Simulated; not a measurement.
# Magnetic state of BaNi2P2O8 from several starts

Aim: find out whether BaNi2P2O8 carries moments, and which collinear order costs least.

Method: PBEsol with U = 6 eV on Ni d; plane-wave spin-polarised DFT, collinear, default PAW files, self-consistent single point.

This is a report of a sequence of runs, with most program output left out.

In doubt: warnings of the run leave room for a lower electronic state (step 2), so energies may not be the lowest and differences between runs may mislead.

## 1. Starting point

Symmetry: R-3, No. 148, trigonal system. The conventional cell has a = 4.800 Å, b = 4.800 Å, c = 23.273 Å, α = 90.00°, β = 90.00°, γ = 120.00°. Ba has 12 O at 2.85 to 3.13 Å nearest. Nearest to Ni lie 6 O at 2.05 to 2.06 Å. Nearest to P lie 4 O at 1.50 to 1.56 Å. O has 1 P at 1.56 Å and 2 Ni at 2.05 to 2.06 Å and 1 Ba at 3.13 Å nearest. Nearest to O lie 1 P at 1.50 Å and 3 Ba at 2.85 Å. Farther neighbours and most contacts between anions are not listed.

Structure file:

```cif
data_structure
_symmetry_space_group_name_H-M 'P 1'
_symmetry_Int_Tables_number 1
_cell_length_a 8.2378
_cell_length_b 8.2378
_cell_length_c 8.2378
_cell_angle_alpha 33.876
_cell_angle_beta 33.876
_cell_angle_gamma 33.876
_cell_volume 154.79
loop_
_atom_site_label
_atom_site_type_symbol
_atom_site_fract_x
_atom_site_fract_y
_atom_site_fract_z
_atom_site_occupancy
Ba1 Ba 0.00000 0.00000 0.00000 1
Ni2 Ni 0.16894 0.16894 0.16894 1
Ni3 Ni 0.83106 0.83106 0.83106 1
P4 P 0.57336 0.57336 0.57336 1
P5 P 0.42664 0.42664 0.42664 1
O6 O 0.56087 0.24037 0.85417 1
O7 O 0.85417 0.56087 0.24037 1
O8 O 0.24037 0.85417 0.56087 1
O9 O 0.43913 0.75963 0.14583 1
O10 O 0.14583 0.43913 0.75963 1
O11 O 0.75963 0.14583 0.43913 1
O12 O 0.63796 0.63796 0.63796 1
O13 O 0.36204 0.36204 0.36204 1
```

## 2. Order 1, typed as ferro ++

The first start has every moment pointing the same way.

Input file input.yaml:

```yaml
crystal:
  lattice:
    - [2.4, 1.3856406461, 7.7576666667]
    - [-2.4, 1.3856406461, 7.7576666667]
    - [0.0, -2.7712812921, 7.7576666667]
  atoms:
    - { symbol: Ba, position: [0.0, 0.0, 0.0] }
    - { symbol: Ni, position: [0.16894, 0.16894, 0.16894], spin: 2.0 }
    - { symbol: Ni, position: [0.83106, 0.83106, 0.83106], spin: 2.0 }
    - { symbol: P, position: [0.5733633333, 0.5733633333, 0.5733633333] }
    - { symbol: P, position: [0.4266366667, 0.4266366667, 0.4266366667] }
    - { symbol: O, position: [0.56087, 0.24037, 0.85417] }
    - { symbol: O, position: [0.85417, 0.56087, 0.24037] }
    - { symbol: O, position: [0.24037, 0.85417, 0.56087] }
    - { symbol: O, position: [0.43913, 0.75963, 0.14583] }
    - { symbol: O, position: [0.14583, 0.43913, 0.75963] }
    - { symbol: O, position: [0.75963, 0.14583, 0.43913] }
    - { symbol: O, position: [0.6379633333, 0.6379633333, 0.6379633333] }
    - { symbol: O, position: [0.3620366667, 0.3620366667, 0.3620366667] }
magnetization:
  spin_polarized: true
kpoints:
  mp_grid: { grid: [8, 8, 8] }
hamiltonian:
  xc: pbesol
  hubbard:
    sites: [{ species: Ni, l: d, u_eff: 6.0 }]
    projectors: ortho-atomic
scf:
  occupations: { method: fermi_dirac, width: 0.02 }
checkpoint:
  write: ground.run
  compress: false
  write_wavefunctions: false
  write_every: 100000
```

On the command line:

```sh
$ dft run input.yaml --threads 8 --pin off --max-ram 16384MiB --backend cpu --events-out ev --progress --plain --runs-dir out
```

Elapsed: 3 min, on 8 threads of Arm Neoverse N1, shared host; peak memory 8.3 GiB; 23 min of CPU time.

Site moment by atom:

| atom | site moment (μB) |
| --- | --- |
| Ba1 | 0.00 |
| Ni2 | 1.71 |
| Ni3 | 1.71 |
| P4 | 0.01 |
| P5 | 0.01 |
| O6 | 0.06 |
| O7 | 0.06 |
| O8 | 0.06 |
| O9 | 0.06 |
| O10 | 0.06 |
| O11 | 0.06 |
| O12 | 0.01 |
| O13 | 0.01 |

The run ends ferromagnetic, with moments up to 1.71 μB.

## 3. Start 2: antiferro +−

Now an order with opposed moments, at the same cutoff and smearing.

The shells start from the occupation matrices of the lowest run so far, in the hope that the orders share one orbital state.

Changes to input.yaml since step 2:

```diff
@@ -8,3 +8,3 @@
     - { symbol: Ni, position: [0.16894, 0.16894, 0.16894], spin: 2.0 }
-    - { symbol: Ni, position: [0.83106, 0.83106, 0.83106], spin: 2.0 }
+    - { symbol: Ni, position: [0.83106, 0.83106, 0.83106], spin: -2.0 }
     - { symbol: P, position: [0.5733633333, 0.5733633333, 0.5733633333] }
@@ -26,3 +26,34 @@
   hubbard:
-    sites: [{ species: Ni, l: d, u_eff: 6.0 }]
+    occupation_matrices:
+      a1_more:
+        matrix:
+          - [0.998, 0.0, 0.0, 0.0, 0.0]
+          - [0.0, 0.9972, 0.0, -0.0006, 0.0]
+          - [0.0, 0.0, 0.9972, 0.0, 0.0006]
+          - [0.0, -0.0006, 0.0, 0.9973, 0.0]
+          - [0.0, 0.0, 0.0006, 0.0, 0.9973]
+      a1_less:
+        matrix:
+          - [0.997, 0.0, 0.0, 0.0, 0.0]
+          - [0.0, 0.4075, 0.0, -0.3915, 0.015]
+          - [0.0, 0.0, 0.4075, 0.015, 0.3915]
+          - [0.0, -0.3915, 0.015, 0.7352, 0.0]
+          - [0.0, 0.015, 0.3915, 0.0, 0.7352]
+      a2_more:
+        matrix:
+          - [0.998, 0.0, 0.0, 0.0, 0.0]
+          - [0.0, 0.9972, 0.0, -0.0006, 0.0]
+          - [0.0, 0.0, 0.9972, 0.0, 0.0006]
+          - [0.0, -0.0006, 0.0, 0.9973, 0.0]
+          - [0.0, 0.0, 0.0006, 0.0, 0.9973]
+      a2_less:
+        matrix:
+          - [0.997, 0.0, 0.0, 0.0, 0.0]
+          - [0.0, 0.4075, 0.0, -0.3915, 0.015]
+          - [0.0, 0.0, 0.4075, 0.015, 0.3915]
+          - [0.0, -0.3915, 0.015, 0.7352, 0.0]
+          - [0.0, 0.015, 0.3915, 0.0, 0.7352]
+    sites:
+      - { site: 1, l: d, u_eff: 6.0, starting_ns: [{ spin: up, occupation_matrix: a1_more }, { spin: down, occupation_matrix: a1_less }] }
+      - { site: 2, l: d, u_eff: 6.0, starting_ns: [{ spin: up, occupation_matrix: a2_less }, { spin: down, occupation_matrix: a2_more }] }
     projectors: ortho-atomic
@@ -30,2 +61,3 @@
   occupations: { method: fermi_dirac, width: 0.02 }
+  lower_state_search: "off"
 checkpoint:
```

The job ended after 74 s (8 threads; peak memory 1.9 GiB; 9.6 min of CPU time).

Site moment by atom:

| atom | site moment (μB) |
| --- | --- |
| Ba1 | 0.00 |
| Ni2 | 1.71 |
| Ni3 | -1.71 |
| P4 | 0.00 |
| P5 | 0.00 |
| O6 | 0.00 |
| O7 | 0.00 |
| O8 | 0.00 |
| O9 | 0.00 |
| O10 | 0.00 |
| O11 | 0.00 |
| O12 | 0.00 |
| O13 | 0.00 |

The run ends antiferromagnetic, with moments up to 1.71 μB, 1.10 meV an atom below the first run in free energy.

## 4. Run 3 (ferro ++)

The density is converged from the given moments; the state reached depends on that start.

The same order again, its shells started from the orbital state of the lowest run.

Input file input.yaml:

```yaml
crystal:
  lattice:
    - [2.4, 1.3856406461, 7.7576666667]
    - [-2.4, 1.3856406461, 7.7576666667]
    - [0.0, -2.7712812921, 7.7576666667]
  atoms:
    - { symbol: Ba, position: [0.0, 0.0, 0.0] }
    - { symbol: Ni, position: [0.16894, 0.16894, 0.16894], spin: 2.0 }
    - { symbol: Ni, position: [0.83106, 0.83106, 0.83106], spin: 2.0 }
    - { symbol: P, position: [0.5733633333, 0.5733633333, 0.5733633333] }
    - { symbol: P, position: [0.4266366667, 0.4266366667, 0.4266366667] }
    - { symbol: O, position: [0.56087, 0.24037, 0.85417] }
    - { symbol: O, position: [0.85417, 0.56087, 0.24037] }
    - { symbol: O, position: [0.24037, 0.85417, 0.56087] }
    - { symbol: O, position: [0.43913, 0.75963, 0.14583] }
    - { symbol: O, position: [0.14583, 0.43913, 0.75963] }
    - { symbol: O, position: [0.75963, 0.14583, 0.43913] }
    - { symbol: O, position: [0.6379633333, 0.6379633333, 0.6379633333] }
    - { symbol: O, position: [0.3620366667, 0.3620366667, 0.3620366667] }
magnetization:
  spin_polarized: true
kpoints:
  mp_grid: { grid: [8, 8, 8] }
hamiltonian:
  xc: pbesol
  hubbard:
    occupation_matrices:
      a1_more:
        matrix:
          - [0.998, 0.0, 0.0, 0.0, 0.0]
          - [0.0, 0.997, 0.0, -0.0008, 0.0]
          - [0.0, 0.0, 0.997, 0.0, 0.0008]
          - [0.0, -0.0008, 0.0, 0.9972, 0.0]
          - [0.0, 0.0, 0.0008, 0.0, 0.9972]
      a1_less:
        matrix:
          - [0.997, 0.0, 0.0, 0.0, 0.0]
          - [0.0, 0.4081, 0.0, -0.3911, 0.0149]
          - [0.0, 0.0, 0.4081, 0.0149, 0.3911]
          - [0.0, -0.3911, 0.0149, 0.7355, 0.0]
          - [0.0, 0.0149, 0.3911, 0.0, 0.7355]
      a2_more:
        matrix:
          - [0.998, 0.0, 0.0, 0.0, 0.0]
          - [0.0, 0.997, 0.0, -0.0008, 0.0]
          - [0.0, 0.0, 0.997, 0.0, 0.0008]
          - [0.0, -0.0008, 0.0, 0.9972, 0.0]
          - [0.0, 0.0, 0.0008, 0.0, 0.9972]
      a2_less:
        matrix:
          - [0.997, 0.0, 0.0, 0.0, 0.0]
          - [0.0, 0.4081, 0.0, -0.3911, 0.0149]
          - [0.0, 0.0, 0.4081, 0.0149, 0.3911]
          - [0.0, -0.3911, 0.0149, 0.7355, 0.0]
          - [0.0, 0.0149, 0.3911, 0.0, 0.7355]
    sites:
      - { site: 1, l: d, u_eff: 6.0, starting_ns: [{ spin: up, occupation_matrix: a1_more }, { spin: down, occupation_matrix: a1_less }] }
      - { site: 2, l: d, u_eff: 6.0, starting_ns: [{ spin: up, occupation_matrix: a2_more }, { spin: down, occupation_matrix: a2_less }] }
    projectors: ortho-atomic
scf:
  occupations: { method: fermi_dirac, width: 0.02 }
  lower_state_search: "off"
checkpoint:
  write: ground.run
  compress: false
  write_wavefunctions: false
  write_every: 100000
```

The job ended after 59 s (8 threads; peak memory 2 GiB; 7.6 min of CPU time).

Site moment by atom:

| atom | site moment (μB) |
| --- | --- |
| Ba1 | 0.00 |
| Ni2 | 1.71 |
| Ni3 | 1.71 |
| P4 | 0.01 |
| P5 | 0.01 |
| O6 | 0.06 |
| O7 | 0.06 |
| O8 | 0.06 |
| O9 | 0.06 |
| O10 | 0.06 |
| O11 | 0.06 |
| O12 | 0.01 |
| O13 | 0.01 |

The run ends ferromagnetic, with moments up to 1.71 μB.

It ends on the same state as the earlier run of this order.

## 5. The states side by side

Lowest of the starts tried; no proof of the ground state. Ranking, by row:

| typed order | final state | order kept | energy over the lowest (meV an atom) | energy (meV a magnetic atom) | largest moment (μB) | net moment (μB a cell) | atoms |
| --- | --- | --- | --- | --- | --- | --- | --- |
| antiferro +- | antiferromagnetic | yes | 0 | 0 | 1.706 | 0 | 13 |
| ferro ++ | ferromagnetic | yes | 1.099 | 7.142 | 1.706 | 4 | 13 |

## 6. Results

| Property | Result |
| --- | --- |
| lowest state found | antiferromagnetic (typed antiferro +−) |
| largest site moment in that state | 1.71 μB |
| net moment a cell in that state | 0 μB |
| next state | ferromagnetic, 7.14 meV a magnetic atom higher |

In words: Of the runs that finished, the antiferromagnetic state from the start «antiferro +−» lies lowest, with moments up to 1.71 μB, 7.1 meV a magnetic atom below the next, a ferromagnetic state. The moments on Ni change by no more than 1 % between the orders, so they keep their size.

To bear in mind: Only the starts of this study were tried, which is no proof of the ground state: further patterns and wavevectors are not in the ranking. The cell is a database entry; whether it is the phase that this substance takes at low temperature was not checked, so the results belong to this structure alone. The program's own search for lower states was off in the run that this rests on.

[Logs and program files are shortened in this print: banners, set-up blocks, solver, clock and traceback lines can be left out without a mark of their own.]

[Logs are printed without paths, hosts, clocks, repeated set-up lines and the standing remarks that a program may print on its own settings, such as how far it seeks lower states.]

[Hosts, paths, dates, database ids (printed as entryN), source tags and the programs' standing remarks are cut or masked in the printed files.]

[Where a cell is said to come from a database of computed structures, the database is the Materials Project.]
